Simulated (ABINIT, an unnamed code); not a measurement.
# Ta (Im-3m): phonons and their coupling to the electrons, part 5 of 7

How strong is the electron-phonon coupling in Ta (Im-3m)?

ABINIT 10.8.3; DFT PBE, scalar-relativistic, plane waves, PseudoDojo norm-conserving pseudopotentials.

So far. Step 7 (Dispersion): All branches are real along the path. Step 8 (Sums over the zone): At 300 K the heat capacity has reached 97 % of the Dulong-Petit value. The relaxed cell has a = 3.320 Å (conventional setting).

### 10. Electron-phonon sums (continued)

Couplings of single modes at the solved wavevectors; frequencies and widths converted from Hartree. Mode couplings, the first 40 of 45 rows:

| q (fractions) | mode | frequency (cm⁻¹) | lambda | linewidth (GHz) |
| --- | --- | --- | --- | --- |
| 0.1667 0 0 | 1 | 38.3 | 0.5572 | 12.96 |
| 0.1667 0 0 | 2 | 48.6 | 0.2423 | 9.08 |
| 0.1667 0 0 | 3 | 86.2 | 0.3706 | 43.66 |
| 0.3333 0 0 | 1 | 76.3 | 0.2777 | 25.6 |
| 0.3333 0 0 | 2 | 105.8 | 0.0602 | 10.68 |
| 0.3333 0 0 | 3 | 124.7 | 0.4527 | 111.7 |
| 0.5 0 0 | 1 | 87.3 | 0.2404 | 29.06 |
| 0.5 0 0 | 2 | 136.5 | 0.2735 | 80.73 |
| 0.5 0 0 | 3 | 140.9 | 0.1025 | 32.25 |
| 0.1667 0.1667 0 | 1 | 64.6 | 0.6772 | 44.77 |
| 0.1667 0.1667 0 | 2 | 71 | 0.3152 | 25.22 |
| 0.1667 0.1667 0 | 3 | 126.9 | 0.1905 | 48.62 |
| 0.3333 0.1667 0 | 1 | 90.1 | 0.3047 | 39.24 |
| 0.3333 0.1667 0 | 2 | 112.4 | 0.2357 | 47.22 |
| 0.3333 0.1667 0 | 3 | 143.1 | 0.192 | 62.37 |
| 0.3333 0.3333 0 | 1 | 84.4 | 0.5518 | 62.36 |
| 0.3333 0.3333 0 | 2 | 126.6 | 0.3028 | 76.9 |
| 0.3333 0.3333 0 | 3 | 126.6 | 0.298 | 75.66 |
| 0.1667 0.1667 0.1667 | 1 | 86.4 | 0.2945 | 34.84 |
| 0.1667 0.1667 0.1667 | 2 | 86.4 | 0.303 | 35.85 |
| 0.1667 0.1667 0.1667 | 3 | 142.8 | 0.0927 | 29.94 |
| 0.3333 0.1667 0.1667 | 1 | 107.7 | 0.1893 | 34.81 |
| 0.3333 0.1667 0.1667 | 2 | 113.2 | 0.2802 | 56.95 |
| 0.3333 0.1667 0.1667 | 3 | 129.1 | 0.3034 | 80.09 |
| -0.1667 0.1667 0.1667 | 1 | 62.8 | 0.3781 | 23.61 |
| -0.1667 0.1667 0.1667 | 2 | 62.8 | 0.378 | 23.61 |
| -0.1667 0.1667 0.1667 | 3 | 111.1 | 0.1918 | 37.56 |
| -0.3333 0.3333 0.1667 | 1 | 97.3 | 0.3843 | 57.63 |
| -0.3333 0.3333 0.1667 | 2 | 113.3 | 0.1843 | 37.53 |
| -0.3333 0.3333 0.1667 | 3 | 136.3 | 0.3132 | 92.21 |
| 0.5 0.5 0.1667 | 1 | 97.1 | 0.3533 | 52.75 |
| 0.5 0.5 0.1667 | 2 | 136.2 | 0.2163 | 63.6 |
| 0.5 0.5 0.1667 | 3 | 145.8 | 0.0781 | 26.3 |
| -0.3333 0.5 0.1667 | 1 | 110 | 0.31 | 59.46 |
| -0.3333 0.5 0.1667 | 2 | 134.8 | 0.1631 | 46.98 |
| -0.3333 0.5 0.1667 | 3 | 143 | 0.2383 | 77.25 |
| -0.3333 0.3333 0.3333 | 1 | 137.8 | 0.4631 | 139.5 |
| -0.3333 0.3333 0.3333 | 2 | 140.7 | 0.1996 | 62.63 |
| -0.3333 0.3333 0.3333 | 3 | 140.7 | 0.2004 | 62.89 |
| 0.5 0.5 0.3333 | 1 | 142 | 0.1973 | 63.04 |

ω_log is not in the output file: it is worked out here from the mode couplings with the weights of the stars. The run also writes an interpolated α²F; it is smeared by 3 meV, which distorts soft spectra, and is not used here.

λ sums to 0.83 on the q mesh, where the acoustic modes at Γ count as zero; the strongest single coupling, 0.68, is that of mode 1 at q = (0.1667 0.1667 0) (the Gaussian sums give totals of 0.93 and 0.94).

### 11. Coupling on the Fermi surface

The same sum with Gaussians of 0.14 eV shows how far λ hangs on the way of summing.

eph.abi

```
# electron-phonon driver
optdriver 7
eph_task 1
getwfk_filepath "nscfo_WFK"
getddb_filepath "all_DDB"
getdvdb_filepath "all_DVDB"
ddb_ngqpt 6 6 6
eph_intmeth 1
eph_fsmear 0.005
eph_fsewin 0.15
symdynmat 0
dipdip 0
dipquad 0
quadquad 0
ph_ngqpt 18 18 18
ph_nqshift 1
ph_qshift 0.0 0.0 0.0
ph_intmeth 1
ph_smear 3.0 meV
ph_ndivsm 8
ph_nqpath 6
ph_qpath 
    0.0 0.0 0.0
    0.5 -0.5 0.5
    0.0 0.0 0.5
    0.0 0.0 0.0
    0.25 0.25 0.25
    0.5 -0.5 0.5
prtphdos 0

# basis, mesh and filling
ecut 25.0
ngkpt 24 24 24
nshiftk 1
shiftk 0.0 0.0 0.0
istwfk *1
occopt 7
tsmear 0.01
nband 12
nstep 100
diemac 1000000.0
prtebands 0
prtgsr 0

# cell and atoms
acell 5.43274471 5.43274471 5.43274471
rprim 
    -0.5773502692 0.5773502692 0.5773502692
    0.5773502692 -0.5773502692 0.5773502692
    0.5773502692 0.5773502692 -0.5773502692
ntypat 1
znucl 73
natom 1
typat 1
xred 
    0.0 0.0 0.0
pp_dirpath "./pseudo"
pseudos "Ta.upf"
```

Command:

```sh
$ OMP_NUM_THREADS=1 mpirun -n 16 abinit eph.abi > eph.log
```

eph.abo, the main output file:

```text
[banners, grids, parts of the stress and lines that vanish by symmetry left out]
- input  file    -> eph.abi
- output file    -> eph.abo
- root for input  files -> ephi
- root for output files -> epho

 Symmetries : space group Im -3 m (#229); Bravais cI (body-center cubic)
================================================================================
 Values of the parameters that define the memory need of the present run
     intxc =       0    ionmov =       0      iscf =       7    lmnmax =       8
     lnmax =       8     mgfft =      27  mpssoang =       4    mqgrid =    3001
     natom =       1  nloc_mem =       1    nspden =       1   nspinor =       1
    nsppol =       1      nsym =      48    n1xccc =    2501    ntypat =       1
    occopt =       7   xclevel =       2
-    mband =          12        mffmem =           1         mkmem =          26
       mpw =         749          nfft =       19683          nkpt =         413
================================================================================
================================================================================

--------------------------------------------------------------------------------
------------- Echo of variables that govern the present computation ------------
--------------------------------------------------------------------------------
-
- outvars: echo of selected default values
-   iomode0 =  0 , fftalg0 =312 , wfoptalg0 =  0
-
- outvars: echo of global parameters not present in the input file
-  max_nthreads =    1
-
 -outvars: echo values of preprocessed input variables --------
            acell      5.4327447100E+00  5.4327447100E+00  5.4327447100E+00 Bohr
              amu      1.80947900E+02
        ddb_ngqpt        6    6    6
           dipdip           0
          dipquad           0
             ecut      2.50000000E+01 Hartree
       eph_fsewin      1.50000000E-01 Hartree
       eph_fsmear      5.00000000E-03 Hartree
      eph_intmeth           1
-          fftalg         312
           istwfk        1    0    0    0    0    0    0    0    0    0
                         0    0    1    0    0    0    0    0    0    0
                         0    0    0    0    0    0    0    0    0    0
                         0    0    0    0    0    0    0    0    0    0
                         0    0    0    0    0    0    0    0    0    0
                       outvar_i_n : Printing only first  50 k-points.
              ixc     -101130
              kpt      0.00000000E+00  0.00000000E+00  0.00000000E+00
                       4.16666667E-02  0.00000000E+00  0.00000000E+00
                       8.33333333E-02  0.00000000E+00  0.00000000E+00
                       1.25000000E-01  0.00000000E+00  0.00000000E+00
                       [...]
                       outvar_i_n : Printing only first  50 k-points.
         kptrlatt       24    0    0      0   24    0      0    0   24
          kptrlen      1.30385873E+02
P           mkmem          26
            natom           1
            nband          12
            ngfft          27      27      27
             nkpt         413
            nstep         100
             nsym          48
           ntypat           1
              occ      2.000000  2.000000  2.000000  2.000000  2.000000  2.000000
                       1.000000  0.000000  0.000000  0.000000  0.000000  0.000000
                       2.000000  2.000000  2.000000  2.000000  2.000000  2.000000
                       1.000000  0.000000  0.000000  0.000000  0.000000  0.000000
                       [...]
                       prtocc : prtvol=0, do not print more k-points.
           occopt           7
        optdriver           7
       ph_intmeth        1
        ph_ndivsm           8
         ph_ngqpt       18   18   18
        ph_nqpath           6
         ph_smear      1.10247967E-04 Hartree
        prtebands           0
           prtgsr           0
         prtphdos           0
         quadquad           0
            rprim     -5.7735026920E-01  5.7735026920E-01  5.7735026920E-01
                       5.7735026920E-01 -5.7735026920E-01  5.7735026920E-01
                       5.7735026920E-01  5.7735026920E-01 -5.7735026920E-01
          spgroup         229
        symdynmat        0
           symrel      1  0  0   0  1  0   0  0  1      -1  0  0   0 -1  0   0  0 -1
                      -1 -1 -1   0  0  1   0  1  0       1  1  1   0  0 -1   0 -1  0
                       0  1  0   1  0  0  -1 -1 -1       0 -1  0  -1  0  0   1  1  1
                       0  0  1  -1 -1 -1   1  0  0       0  0 -1   1  1  1  -1  0  0
                       [...]
            typat      1
              wtk        0.00007    0.00087    0.00087    0.00087    0.00087    0.00087
                         0.00087    0.00087    0.00087    0.00087    0.00087    0.00087
                         0.00043    0.00174    0.00347    0.00347    0.00347    0.00347
                         0.00347    0.00347    0.00347    0.00347    0.00347    0.00347
                       [...]
                       outvars : Printing only first  50 k-points.
            znucl       73.00000

================================================================================

 chkinp: Checking input parameters for consistency.

================================================================================
== DATASET  1 ==================================================================
-   mpi_nproc: 16, omp_nthreads: 1 (-1 if OMP is not activated)

--- !DatasetInfo
iteration_state: {dtset: 1, }
dimensions: {natom: 1, nkpt: 413, mband: 12, nsppol: 1, nspinor: 1, nspden: 1, mpw: 749, }
cutoff_energies: {ecut:  25.0, pawecutdg:  -1.0, }
electrons: {nelect:   1.30000000E+01, charge:   0.00000000E+00, occopt:   7.00000000E+00, tsmear:   1.00000000E-02, }
meta: {optdriver: 7, eph_task: 1, }
...

 mkfilename: getwfk from: nscfo_WFK

 mkfilename: getddb from: all_DDB

 mkfilename: getdvdb from: all_DVDB

- Reading GS states from WFK file: nscfo_WFK
- Reading DDB from file: all_DDB
- Reading DVDB from file: all_DVDB

  ==== Info on the Cryst% object ====
 Real(R)+Recip(G) space primitive vectors, cartesian coordinates (Bohr,Bohr^-1):
 R(1)= -3.1365966  3.1365966  3.1365966  G(1)=  0.0000000  0.1594084  0.1594084
 R(2)=  3.1365966 -3.1365966  3.1365966  G(2)=  0.1594084  0.0000000  0.1594084
 R(3)=  3.1365966  3.1365966 -3.1365966  G(3)=  0.1594084  0.1594084  0.0000000
 Unit cell volume ucvol=  1.2343434E+02 bohr^3
 Angles (23,13,12)=  1.09471221E+02  1.09471221E+02  1.09471221E+02 degrees
 Time-reversal symmetry is present
 Reduced atomic positions [iatom, xred, symbol]:
    1)    0.0000000  0.0000000  0.0000000  Ta

 DDB file with 16 blocks has been read.
- Cannot find dielectric tensor and Born effective charges in DDB file: all_DDB
 Values initialized with zeros.
- Cannot find quadrupole tensor in DDB file: all_DDB
 Values initialized with zeros.
       Homogeneous q point set in the B.Z.
 Grid q points  :      216
 greater than 80, so only write 20 of them
  1)   0.00000000E+00  0.00000000E+00  0.00000000E+00
  2)   1.66666667E-01  0.00000000E+00  0.00000000E+00
  3)   3.33333333E-01  0.00000000E+00  0.00000000E+00
  4)   5.00000000E-01  0.00000000E+00  0.00000000E+00
  5)  -3.33333333E-01  0.00000000E+00  0.00000000E+00
  6)  -1.66666667E-01  0.00000000E+00  0.00000000E+00
  7)   0.00000000E+00  1.66666667E-01  0.00000000E+00
  8)   1.66666667E-01  1.66666667E-01  0.00000000E+00
  9)   3.33333333E-01  1.66666667E-01  0.00000000E+00
 10)   5.00000000E-01  1.66666667E-01  0.00000000E+00
 11)  -3.33333333E-01  1.66666667E-01  0.00000000E+00
 12)  -1.66666667E-01  1.66666667E-01  0.00000000E+00
 13)   0.00000000E+00  3.33333333E-01  0.00000000E+00
 14)   1.66666667E-01  3.33333333E-01  0.00000000E+00
 15)   3.33333333E-01  3.33333333E-01  0.00000000E+00
 16)   5.00000000E-01  3.33333333E-01  0.00000000E+00
 17)  -3.33333333E-01  3.33333333E-01  0.00000000E+00
 18)  -1.66666667E-01  3.33333333E-01  0.00000000E+00
 19)   0.00000000E+00  5.00000000E-01  0.00000000E+00
 20)   1.66666667E-01  5.00000000E-01  0.00000000E+00

 The interatomic forces have been obtained

--- Pseudopotential description ------------------------------------------------
- pspini: atom type   1  psp file is ./pseudo/Ta.upf

   2.81919910E+02                                ecore*ucvol(ha*bohr**3)
--------------------------------------------------------------------------------

 Linear tetrahedron method.
 Mesh step:  10.0 (meV) with npts: 9486
 From emin: -59.2 to emax:  35.6 (eV)
 Number of k-points in the IBZ: 413
 Fermi level:   1.33309531E+01 (eV)
 Total electron DOS at Fermi level in states/eV:   1.35745470E+00
 Total number of electrons at eF:   13.0

- Writing electron DOS to file: epho_EDOS

 ==== Fermi surface info ====
 FS integration done with gaussian method and broadening:  0.1 (meV)
 Total number of k-points in the full mesh: 13824
 For spin: 1
    Number of BZ k-points close to the Fermi surface: 13824 [100.0 %]
    Maximum number of bands crossing the Fermi level: 6
    min band: 5
    Max band: 10

 q-point =    0.000000E+00    0.000000E+00    0.000000E+00
 Mode number    Frequency (Ha)  Linewidth (Ha)  Lambda(q,n)
    1        0.000000E+00    0.000000E+00    0.000000E+00
    2        0.000000E+00    0.000000E+00    0.000000E+00
    3        0.000000E+00    0.000000E+00    0.000000E+00

 q-point =    1.666667E-01    0.000000E+00    0.000000E+00
 Mode number    Frequency (Ha)  Linewidth (Ha)  Lambda(q,n)
    1        1.745268E-04    2.281849E-06    6.455605E-01
    2        2.214797E-04    1.657472E-06    2.911741E-01
    3        3.927955E-04    3.999311E-06    2.233707E-01

 q-point =    3.333333E-01    0.000000E+00    0.000000E+00
 Mode number    Frequency (Ha)  Linewidth (Ha)  Lambda(q,n)
    1        3.474234E-04    4.221391E-06    3.013781E-01
    2        4.819379E-04    2.327893E-06    8.636843E-02
    3        5.683999E-04    1.465969E-05    3.910128E-01

 q-point =    5.000000E-01    0.000000E+00    0.000000E+00
 Mode number    Frequency (Ha)  Linewidth (Ha)  Lambda(q,n)
    1        3.978816E-04    5.193963E-06    2.827257E-01
    2        6.217714E-04    2.300792E-05    5.128496E-01
    3        6.418209E-04    5.569520E-06    1.165103E-01

 q-point =    1.666667E-01    1.666667E-01    0.000000E+00
 Mode number    Frequency (Ha)  Linewidth (Ha)  Lambda(q,n)
    1        2.942579E-04    6.954228E-06    6.920967E-01
    2        3.237211E-04    4.405900E-06    3.622986E-01
[...]
q-point =    3.333333E-01    1.666667E-01    0.000000E+00
 Mode number    Frequency (Ha)  Linewidth (Ha)  Lambda(q,n)
[...]
q-point =    3.333333E-01    3.333333E-01    0.000000E+00
 Mode number    Frequency (Ha)  Linewidth (Ha)  Lambda(q,n)
[...]
q-point =    1.666667E-01    1.666667E-01    1.666667E-01
 Mode number    Frequency (Ha)  Linewidth (Ha)  Lambda(q,n)
[...]
q-point =    3.333333E-01    1.666667E-01    1.666667E-01
 Mode number    Frequency (Ha)  Linewidth (Ha)  Lambda(q,n)
[...]
q-point =   -1.666667E-01    1.666667E-01    1.666667E-01
 Mode number    Frequency (Ha)  Linewidth (Ha)  Lambda(q,n)
[...]
q-point =   -3.333333E-01    3.333333E-01    1.666667E-01
 Mode number    Frequency (Ha)  Linewidth (Ha)  Lambda(q,n)
[...]
q-point =    5.000000E-01    5.000000E-01    1.666667E-01
 Mode number    Frequency (Ha)  Linewidth (Ha)  Lambda(q,n)
[...]
q-point =   -3.333333E-01    5.000000E-01    1.666667E-01
 Mode number    Frequency (Ha)  Linewidth (Ha)  Lambda(q,n)
[...]
q-point =   -3.333333E-01    3.333333E-01    3.333333E-01
 Mode number    Frequency (Ha)  Linewidth (Ha)  Lambda(q,n)
[...]
3        6.410981E-04    1.001504E-05    2.099799E-01

 q-point =    5.000000E-01    5.000000E-01    3.333333E-01
 Mode number    Frequency (Ha)  Linewidth (Ha)  Lambda(q,n)
    1        6.468364E-04    1.026821E-05    2.114853E-01
    2        6.892404E-04    1.266923E-05    2.298173E-01
    3        7.229903E-04    6.407867E-06    1.056386E-01

 q-point =    5.000000E-01    5.000000E-01    5.000000E-01
 Mode number    Frequency (Ha)  Linewidth (Ha)  Lambda(q,n)
    1        7.443077E-04    4.628278E-06    7.199270E-02
    2        7.443077E-04    4.628278E-06    7.199270E-02
    3        7.443077E-04    4.628289E-06    7.199288E-02

 lambda=   0.9305

== END DATASET(S) ==============================================================
================================================================================

 -outvars: echo values of variables after computation
            acell      5.4327447100E+00  5.4327447100E+00  5.4327447100E+00 Bohr
           etotal      0.0000000000E+00
            fcart      0.0000000000E+00  0.0000000000E+00  0.0000000000E+00
           strten      0.0000000000E+00  0.0000000000E+00  0.0000000000E+00
================================================================================
```

This step gave:

```
electron-phonon coupling constant                   : 0.9305
logarithmic mean frequency weighted by the coupling : 142.9 K
```

Couplings of single modes at the solved wavevectors; frequencies and widths converted from Hartree. Mode couplings, the first 40 of 45 rows:

| q (fractions) | mode | frequency (cm⁻¹) | lambda | linewidth (GHz) |
| --- | --- | --- | --- | --- |
| 0.1667 0 0 | 1 | 38.3 | 0.6456 | 15.01 |
| 0.1667 0 0 | 2 | 48.6 | 0.2912 | 10.91 |
| 0.1667 0 0 | 3 | 86.2 | 0.2234 | 26.31 |
| 0.3333 0 0 | 1 | 76.3 | 0.3014 | 27.78 |
| 0.3333 0 0 | 2 | 105.8 | 0.0864 | 15.32 |
| 0.3333 0 0 | 3 | 124.7 | 0.391 | 96.46 |
| 0.5 0 0 | 1 | 87.3 | 0.2827 | 34.17 |
| 0.5 0 0 | 2 | 136.5 | 0.5128 | 151.4 |
| 0.5 0 0 | 3 | 140.9 | 0.1165 | 36.65 |
| 0.1667 0.1667 0 | 1 | 64.6 | 0.6921 | 45.76 |
| 0.1667 0.1667 0 | 2 | 71 | 0.3623 | 28.99 |
| 0.1667 0.1667 0 | 3 | 126.9 | 0.2038 | 52 |
| 0.3333 0.1667 0 | 1 | 90.1 | 0.368 | 47.4 |
| 0.3333 0.1667 0 | 2 | 112.4 | 0.268 | 53.7 |
| 0.3333 0.1667 0 | 3 | 143.1 | 0.265 | 86.09 |
| 0.3333 0.3333 0 | 1 | 84.4 | 0.6984 | 78.94 |
| 0.3333 0.3333 0 | 2 | 126.6 | 0.3364 | 85.41 |
| 0.3333 0.3333 0 | 3 | 126.6 | 0.3364 | 85.41 |
| 0.1667 0.1667 0.1667 | 1 | 86.4 | 0.3909 | 46.25 |
| 0.1667 0.1667 0.1667 | 2 | 86.4 | 0.3909 | 46.25 |
| 0.1667 0.1667 0.1667 | 3 | 142.8 | 0.2277 | 73.57 |
| 0.3333 0.1667 0.1667 | 1 | 107.7 | 0.2738 | 50.34 |
| 0.3333 0.1667 0.1667 | 2 | 113.2 | 0.291 | 59.13 |
| 0.3333 0.1667 0.1667 | 3 | 129.1 | 0.3382 | 89.29 |
| -0.1667 0.1667 0.1667 | 1 | 62.8 | 0.4312 | 26.92 |
| -0.1667 0.1667 0.1667 | 2 | 62.8 | 0.4312 | 26.92 |
| -0.1667 0.1667 0.1667 | 3 | 111.1 | 0.2103 | 41.19 |
| -0.3333 0.3333 0.1667 | 1 | 97.3 | 0.3608 | 54.11 |
| -0.3333 0.3333 0.1667 | 2 | 113.3 | 0.2017 | 41.08 |
| -0.3333 0.3333 0.1667 | 3 | 136.3 | 0.3027 | 89.1 |
| 0.5 0.5 0.1667 | 1 | 97.1 | 0.4221 | 63.02 |
| 0.5 0.5 0.1667 | 2 | 136.2 | 0.3296 | 96.88 |
| 0.5 0.5 0.1667 | 3 | 145.8 | 0.0932 | 31.4 |
| -0.3333 0.5 0.1667 | 1 | 110 | 0.3336 | 63.99 |
| -0.3333 0.5 0.1667 | 2 | 134.8 | 0.1845 | 53.13 |
| -0.3333 0.5 0.1667 | 3 | 143 | 0.3015 | 97.73 |
| -0.3333 0.3333 0.3333 | 1 | 137.8 | 0.434 | 130.7 |
| -0.3333 0.3333 0.3333 | 2 | 140.7 | 0.21 | 65.9 |
| -0.3333 0.3333 0.3333 | 3 | 140.7 | 0.21 | 65.9 |
| 0.5 0.5 0.3333 | 1 | 142 | 0.2115 | 67.56 |

ω_log is not in the output file: it is worked out here from the mode couplings with the weights of the stars. The run also writes an interpolated α²F; it is smeared by 3 meV, which distorts soft spectra, and is not used here.

λ sums to 0.93 on the q mesh, where the acoustic modes at Γ count as zero, against 0.83 by tetrahedra; the strongest single coupling, 0.70, is that of mode 1 at q = (0.3333 0.3333 0).

[end of part 5 of 7]

[Host names and launcher messages were left out of these logs when they were recorded.]

[Logs are printed without paths, hosts, clocks, repeated set-up lines and the standing remarks that a program may print on its own settings, such as how far it seeks lower states.]

[Hosts, paths, dates, database ids (printed as entryN), source tags and the programs' standing remarks are cut or masked in the printed files.]
